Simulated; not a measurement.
# Ta_Ga (+2) in a 72-atom cell of GaN (P6_3mc), part 2 of 2

Wanted: the geometry of Ta_Ga at charge +2 in GaN (P6_3mc), and the states that it brings. We take a cell of 72 host atoms with 1 Ga taken out and 1 Ta put in.

Plane-wave PAW DFT, r2SCAN; relaxation and single points of a defect supercell at fixed charge in a uniform background.

So far: Starting point; Relaxation, r2SCAN.

### 3. Single point on the relaxed structure

Level of this step: plane-wave PAW DFT, r2SCAN; single point of a charged defect supercell on the structure relaxed with r2SCAN; PAW set soft_1.

The relaxed structure is kept and the sampling changed to a 2×2×2 shifted mesh. This run also reports how far each state near the gap is spread.

The sampling is now a 2×2×2 shifted mesh.

File qp2.point/input.yaml:

```yaml
crystal:
  checkpoint: "../qp2.relax.run"
  host: checkpoint
total_charge: 2
basis:
  ecutwfc: 500
  xc_grid: 2
hamiltonian:
  xc: r2scan
  pseudopotentials: { kind: paw, paw: { folder: soft_1 } }
kpoints:
  mp_grid: { grid: [2, 2, 2], shift: [0.5, 0.5, 0.5] }
scf:
  occupations: { method: fermi_dirac, width: 0.01 }
  max_iter: 100
output:
  forces: true
  eigenvalues: true
  charged_corrections:
    epsilon: [5.83, 5.83, 6.02]
    static_epsilon: [10.1, 10.1, 11.19]
    defect_position: [0.444444, 0.555556, 0.499553]
  eigenstates: { localisation: true }
  populations: true
  band_densities: [{ bands: [v1, v1] }, { bands: [c1, c1] }]
  write_density: true
  write_potential: true
  volumetric_format: npy
checkpoint:
  read: "../qp2.relax.run"
  write: "../qp2.point.run"
  compress: false
  write_wavefunctions: false
  write_every: 100000
```

Started as:

```bash
$ dft run input.yaml --threads 4 --pin off --max-ram 15073MiB --backend cpu --events-out ev --progress --plain --runs-dir out
```

Numbers of over 12 decimals in the logs are rounded to 6 here.

The program printed:

```text
[...]
crystal.checkpoint: the structure is that of <dir>, a `relax` run, at its step 8: its result, under r2scan at a charge of 2 e; 72 atoms read, 0 with a starting moment; crystal.structure_sha256 for this input is
[...]
Crystal: 72 atoms, lattice volume = 818.845 Å³
Basis set: ecut = 500 eV, 20899 PW (Γ), exchange–correlation on 144×144×160 points (8 copies of the dense FFT grid, shifted against one another)
Bands: 395, of which v1, the nominal top of the filled ones, is band 323 counted from 1 (322 counted from 0)
Symmetry: 1 space group operations
[...]
k-points: 4 of 8 (time reversal used)
[...]
SCF iter   7: F=-156528.000840 eV  HF=-156528.000840 eV  |F-HF|=1.97e-8  |Δ(HF+E_count)|=   7.13e-8  Δρ=3.65e-6  dr2=9.10e-8  dr2_τ=1.49e-8  ethr=1.55e-11  ⟨swp⟩=6.0  Hψ=10788  notcnv=0
SCF 1 converged in 7 iterations: F = -156528.000840 eV  dr2 = 9.10e-8
[...]
SCF converged after 7 iterations
Free energy (F): -156528.000840 eV
[...]
Internal energy: -156528.000840 eV  (E = F + TS)
E sigma→0 (E₀):  -156528.000840 eV
Fermi energy:    11.195862 eV
[...]
--- Forces (eV/Å), atoms counted from 1 ---
  atom   1  Ga    -0.01120879     0.00241044     0.00867187
  atom   2  Ga     0.02186811     0.05499843    -0.00821519
  [... 7 atoms left out ...]
  atom  10  Ga    -0.02309503    -0.01055939     0.01233662
  atom  11  N      0.06352296    -0.13702331     0.06656224
  [... 1 atom left out ...]
  atom  13  Ga    -0.00646554    -0.00384322     0.00829170
  [... 12 atoms left out ...]
  atom  26  Ga     0.01320260    -0.01237937     0.00149384
  [... 7 atoms left out ...]
  atom  34  Ta    -0.10194373     0.06135388    -0.08467678
  atom  35  N     -0.03786646     0.02268495     0.00387043
  atom  36  N     -0.00934813     0.00986073     0.00820772
  [... 3 atoms left out ...]
  atom  40  N     -0.00881896    -0.00337961    -0.06094039
  [... 2 atoms left out ...]
  atom  43  N      0.16049625    -0.00307697     0.06432557
  [... 29 atoms left out ...]
  max |Σ_I F_I| component: 9.83e-3 eV/Å
[...]
F Makov-Payne    = n/a  (the rows are of the electrons' constant alone; dft place-levels tells what screens the charge)
[...]
--- Band table (eV) ---
[...]
[... further k-points left out ...]
--- Löwdin populations: 72 sites ---
  site symbol       q [e]
     0     Ga     12.1266
     1     Ga     12.1433
  [... 7 atoms left out ...]
     9     Ga     12.1421
    10      N      5.7363
  [... 1 atom left out ...]
    12     Ga     12.1427
  [... 12 atoms left out ...]
    25     Ga     12.1435
  [... 7 atoms left out ...]
    33     Ta     11.4957
    34      N      5.7380
    35      N      5.8152
  [... 3 atoms left out ...]
    39      N      5.7339
  [... 2 atoms left out ...]
    42      N      5.7366
  [... 29 atoms left out ...]
  spilling = 0.001743 (of n_electrons = 646.000000)
--- Band densities, each state counted as filled ---
  window                                       electrons  max residual (eV)  cut levels
  bands: [v1, v1]                               2.000000             2.0e-9           0
  bands: [c1, c1]                               2.000000             4.0e-5           0
```

Run time: 3.3 min. Hardware: 4 threads of Arm Neoverse V1, shared host; peak memory 7.2 GiB; 13 min of CPU time.

Under r2SCAN at a 2×2×2 shifted mesh the largest force component on this structure is 0.16 eV/Å, so it isn't at rest in these settings.

States next to the filling edge at the first k-point, on the run's own zero (eigenstates.tsv). The participation number counts the atoms that a state is spread over, of 72; bands count from 0.

```csv
spin,band,energy (eV),occupation,participation,largest share on,share
both,317,8.935,2.00,40.4,N4,0.06
both,318,9.034,2.00,40.7,N63,0.05
both,319,9.063,2.00,39.5,N39,0.05
both,320,9.117,2.00,37.8,N63,0.04
both,321,9.306,2.00,42.2,N24,0.04
both,322,9.375,2.00,36.8,N55,0.05
both,323,12.912,0.00,3.6,Ta34,0.51
both,324,13.039,0.00,3.5,Ta34,0.52
both,325,13.472,0.00,46.3,Ta34,0.09
both,326,13.743,0.00,11.7,Ta34,0.26
both,327,13.930,0.00,8.7,Ta34,0.31
```

Under r2SCAN at the first k-point of a 2×2×2 shifted mesh, the highest filled state is spread over 37 of 72 atoms, and the lowest empty one, 3.54 eV above it, is spread over 4 of 72 atoms.

Valence electrons by atom (Löwdin), nearest atoms first, with the excess over far atoms of the same element, which can also hold differences between inequivalent host sites (the log counts sites from 0):

```csv
atom,distance from the centre (Å),electrons,excess
Ta34,0.02,11.496,-
N40,1.93,5.734,-0.071
N11,1.94,5.736,-0.069
N43,1.96,5.737,-0.068
N35,1.96,5.738,-0.067
N36,3.20,5.815,0.010
Ga2,3.23,12.143,0.016
Ga10,3.23,12.142,0.015
```

Smooth density of the highest filled band in the ac plane at fractional y = 0.556, through the centre, with atoms of Ga and N and Ta within 0.45 Å of it.

Ten steps, logarithmic in the rise over the least value, from '_' (0.00 × 1e-2 Å⁻³) to '@' (2.67 × 1e-2 Å⁻³), each cell a mean:
```
**==**##====**##**++--++**====**####**==**##++++**####
**==....::++**####++--..__..==**####**==....::++##%%##
++--..__..--++++++==::____..--==++++==--____..==++****
::..______..::----::..______..::----::..______..::----
______________________________________________________
::----::----::..____......::..____..::--::--==--::....
==######%%**==..__::==++++**==..__::==**####%%**--....
++##@@@@@@**==....--**######++::__::++##@@@@@@**--....
--++++==**==::..__::====--++--..__..==++**==++==::__..
..::....::::..____::::::__::::..____..::::__......____
____....__________..::..__......________....__________
....++++::____......::::............__..==++--....::::
::..--==....::::::..::::::--::::--::..__::==::::--====
--..______..::--::......__....::----..________::======
..__________......____________......__________..::----
__________________________________________________....
....____......____....____....____......____..........
--==----====--....------::==--::..::--==----++==--::::
++##%%##%%##==::::==######%%**--..::++##%%%%@@##==::::
++%%@@@@@@##==..::++##@@%%@@**--..::++%%@@@@@@##==..::
==****++**++--....--++++--++==::__..==****++**++::__..
..::..__......____......__....______..::..__....______
....::::::..........__..::..............::::::....::::
====%%@@**--======----##%%**----========%%@@**--==++++
```
Columns run along a (9.5 Å), rows up along c (10.4 Å). Atoms in or near the plane, at fractional coordinates: Ga at (0.11, 0.50), N at (0.11, 0.19), Ga at (0.11, 0.00), N at (0.11, 0.69), Ta at (0.45, 0.50), N at (0.45, 0.19), Ga at (0.45, 0.00), N at (0.45, 0.69), Ga at (0.79, 0.50), N at (0.78, 0.19), Ga at (0.78, 0.00), N at (0.78, 0.69).

Smooth density of the lowest empty band in the ac plane at fractional y = 0.556, through the centre, with atoms of Ga and N and Ta within 0.45 Å of it.

Ten steps, logarithmic in the rise over the least value, from '_' (-0.01 Å⁻³) to '@' (0.20 Å⁻³), each cell a mean:
```
------------------------------------------------------
------------------------------------------------------
------------------------------------------------------
------------------------------------------------------
--------------======----------====--------------------
--------------==========--========--------------------
----==++==------====++++++++++====------======--------
----==++==----------==++++++==----------==++==--------
----====----------======--==------------====----------
----------------==**##**==****++==--------------------
--------------==++%%@@@@##@@%%**==----==--------------
----::__====----++##@@%%##%%##++==--====--__----------
--------======--==**%%%%%%@@@@**==--====--::----------
----========----==**%%%%**%%%%**==--========----------
------------------==++++==++**++--------==------------
----------------------------==------------------------
------------------------------------------------------
------------------------------------------------------
----======------------======------------====----------
----======------------======------------======--------
------------------------------------------------------
------------------------------------------------------
------------------------------------------------------
------::----------------::----------------::----------
```
Columns run along a (9.5 Å), rows up along c (10.4 Å). Atoms in or near the plane, at fractional coordinates: Ga at (0.11, 0.50), N at (0.11, 0.19), Ga at (0.11, 0.00), N at (0.11, 0.69), Ta at (0.45, 0.50), N at (0.45, 0.19), Ga at (0.45, 0.00), N at (0.45, 0.69), Ga at (0.79, 0.50), N at (0.78, 0.19), Ga at (0.78, 0.00), N at (0.78, 0.69).

Valence density in the ac plane at fractional y = 0.556, through the centre, with atoms of Ga and N and Ta within 0.45 Å of it. It is the smooth field of the valence electrons, not physical close to the nuclei.

Ten steps, logarithmic in the rise over the least value, from '_' (0 e/Å³) to '@' (33 e/Å³), each cell a mean:
```
..--##%%++::........--##%%++::........--##%%++::......
....::::..............::::::............::::::........
______________....______________....______________....
______________________________________________________
______________________________________________________
....::::::............::::::............::::::........
..--======::........--======::........--======::......
..--==++==::..____..--==++==::..____..--==++==::..____
..::--==--..______..::====--..______..::--==--..______
__..::::..__________..::--::..________..::::::..______
__::++++--..______..--==++==::________..==++==..______
..++@@@@**::..__..::==++++++--....__..--%%@@##--..____
..--##%%==........::==++++++--........::**%%**::......
....::::............::--==--............::::::........
______________....______..______..________________....
______________________________________________________
______________________________________________________
....::::::............::::::............::::::........
..--======::........--======::........--======::......
..--==++==::..____..--==++==::..____..--==++==::..____
..::--==--..______..::--==--..______..::--==--..______
__..::::..__________..::::..__________..::::..________
__::==++--..________::==++--..________::==++--..______
..==%%@@**::..____..==%%@@**::..____..==%%@@##::..____
```
Columns run along a (9.5 Å), rows up along c (10.4 Å). Atoms in or near the plane, at fractional coordinates: Ga at (0.11, 0.50), N at (0.11, 0.19), Ga at (0.11, 0.00), N at (0.11, 0.69), Ta at (0.45, 0.50), N at (0.45, 0.19), Ga at (0.45, 0.00), N at (0.45, 0.69), Ga at (0.79, 0.50), N at (0.78, 0.19), Ga at (0.78, 0.00), N at (0.78, 0.69).

From the caveats of place-levels on the r2SCAN run of this state at a 2×2×2 shifted mesh, each cut to its opening words:

- charge +2: it parts from the run at its places by a charge that spreads by about 2.2 Å along one vector (1.4 Å or more is wide), by its potential at epsilon [5.83, 5.83, [...]
- charge +2: its alignment with the host at atomic sites is doubtful: the mean over the far sites moves by -0.0599 eV from their farther parts to their nearer, more than [...]

### 4. Outcome

```yaml
charge: +2
total_moment: none, the run has no spin polarisation
energy_gained_in_the_first_finished_relaxation_of_this_state_as_set_up: 2.78 eV, from the randomly displaced start
largest_displacement_from_the_ideal_sites: 0.08 Å
neighbours_of_ta34: N 1.95, N 1.95, N 1.95, N 1.95, N 3.19, Ga 3.23, Ga 3.23, Ga 3.23, Ga 3.23, Ga 3.23, Ga 3.24, Ga 3.24, Ga 3.24, Ga 3.25 Å
move_of_ta34_off_its_site: 0.02 Å
highest_filled_state_at_the_first_k_point: spread over 37 of 72 atoms
lowest_empty_state_at_the_first_k_point: 3.54 eV above it, spread over 4 of 72 atoms
```

What this shows: At charge +2 the cell relaxes by 2.78 eV from its start (a figure that depends in part on that start) in its first finished relaxation; after the last one (r2SCAN) atoms stand up to 0.08 Å from the ideal sites; at the first k-point the highest filled state is spread over 37 of 72 atoms and the lowest empty one lies 3.54 eV above it. place-levels (r2SCAN) holds charge +2 at 0 μB, and puts (+2/+1) at 2.46 eV (no change of the lowest state) above the valence top, with a gap of 2.35 eV. The energy fell by 2.785 eV from the randomly displaced start; against the sites as typed, Ga33 ends farthest off, by 0.08 Å, once the mean shift is taken out. Against a neutral run at the same places, place-levels reads the difference in charge as wide (2.24 Å where it is widest against the cell, wide from 1.43 Å); the carrier so read can be that of either run. What this leaves open: r2SCAN makes the gap too small and tends to spread out bound carriers; spin–orbit coupling, which can matter with heavy atoms, is left out; force components of up to 0.16 eV/Å remain in a run at the final settings.

[Logs are printed without paths, hosts, clocks, repeated set-up lines and the standing remarks that a program may print on its own settings, such as how far it seeks lower states.]

[Hosts, paths, dates, database ids (printed as entryN), source tags and the programs' standing remarks are cut or masked in the printed files.]

[A defect's name tells the site on which it was built; relaxed atoms can leave that site.]

[For some hosts the program warned that the k-mesh of the response run may be too coarse for force constants and the static dielectric constant; such warnings are not shown here.]
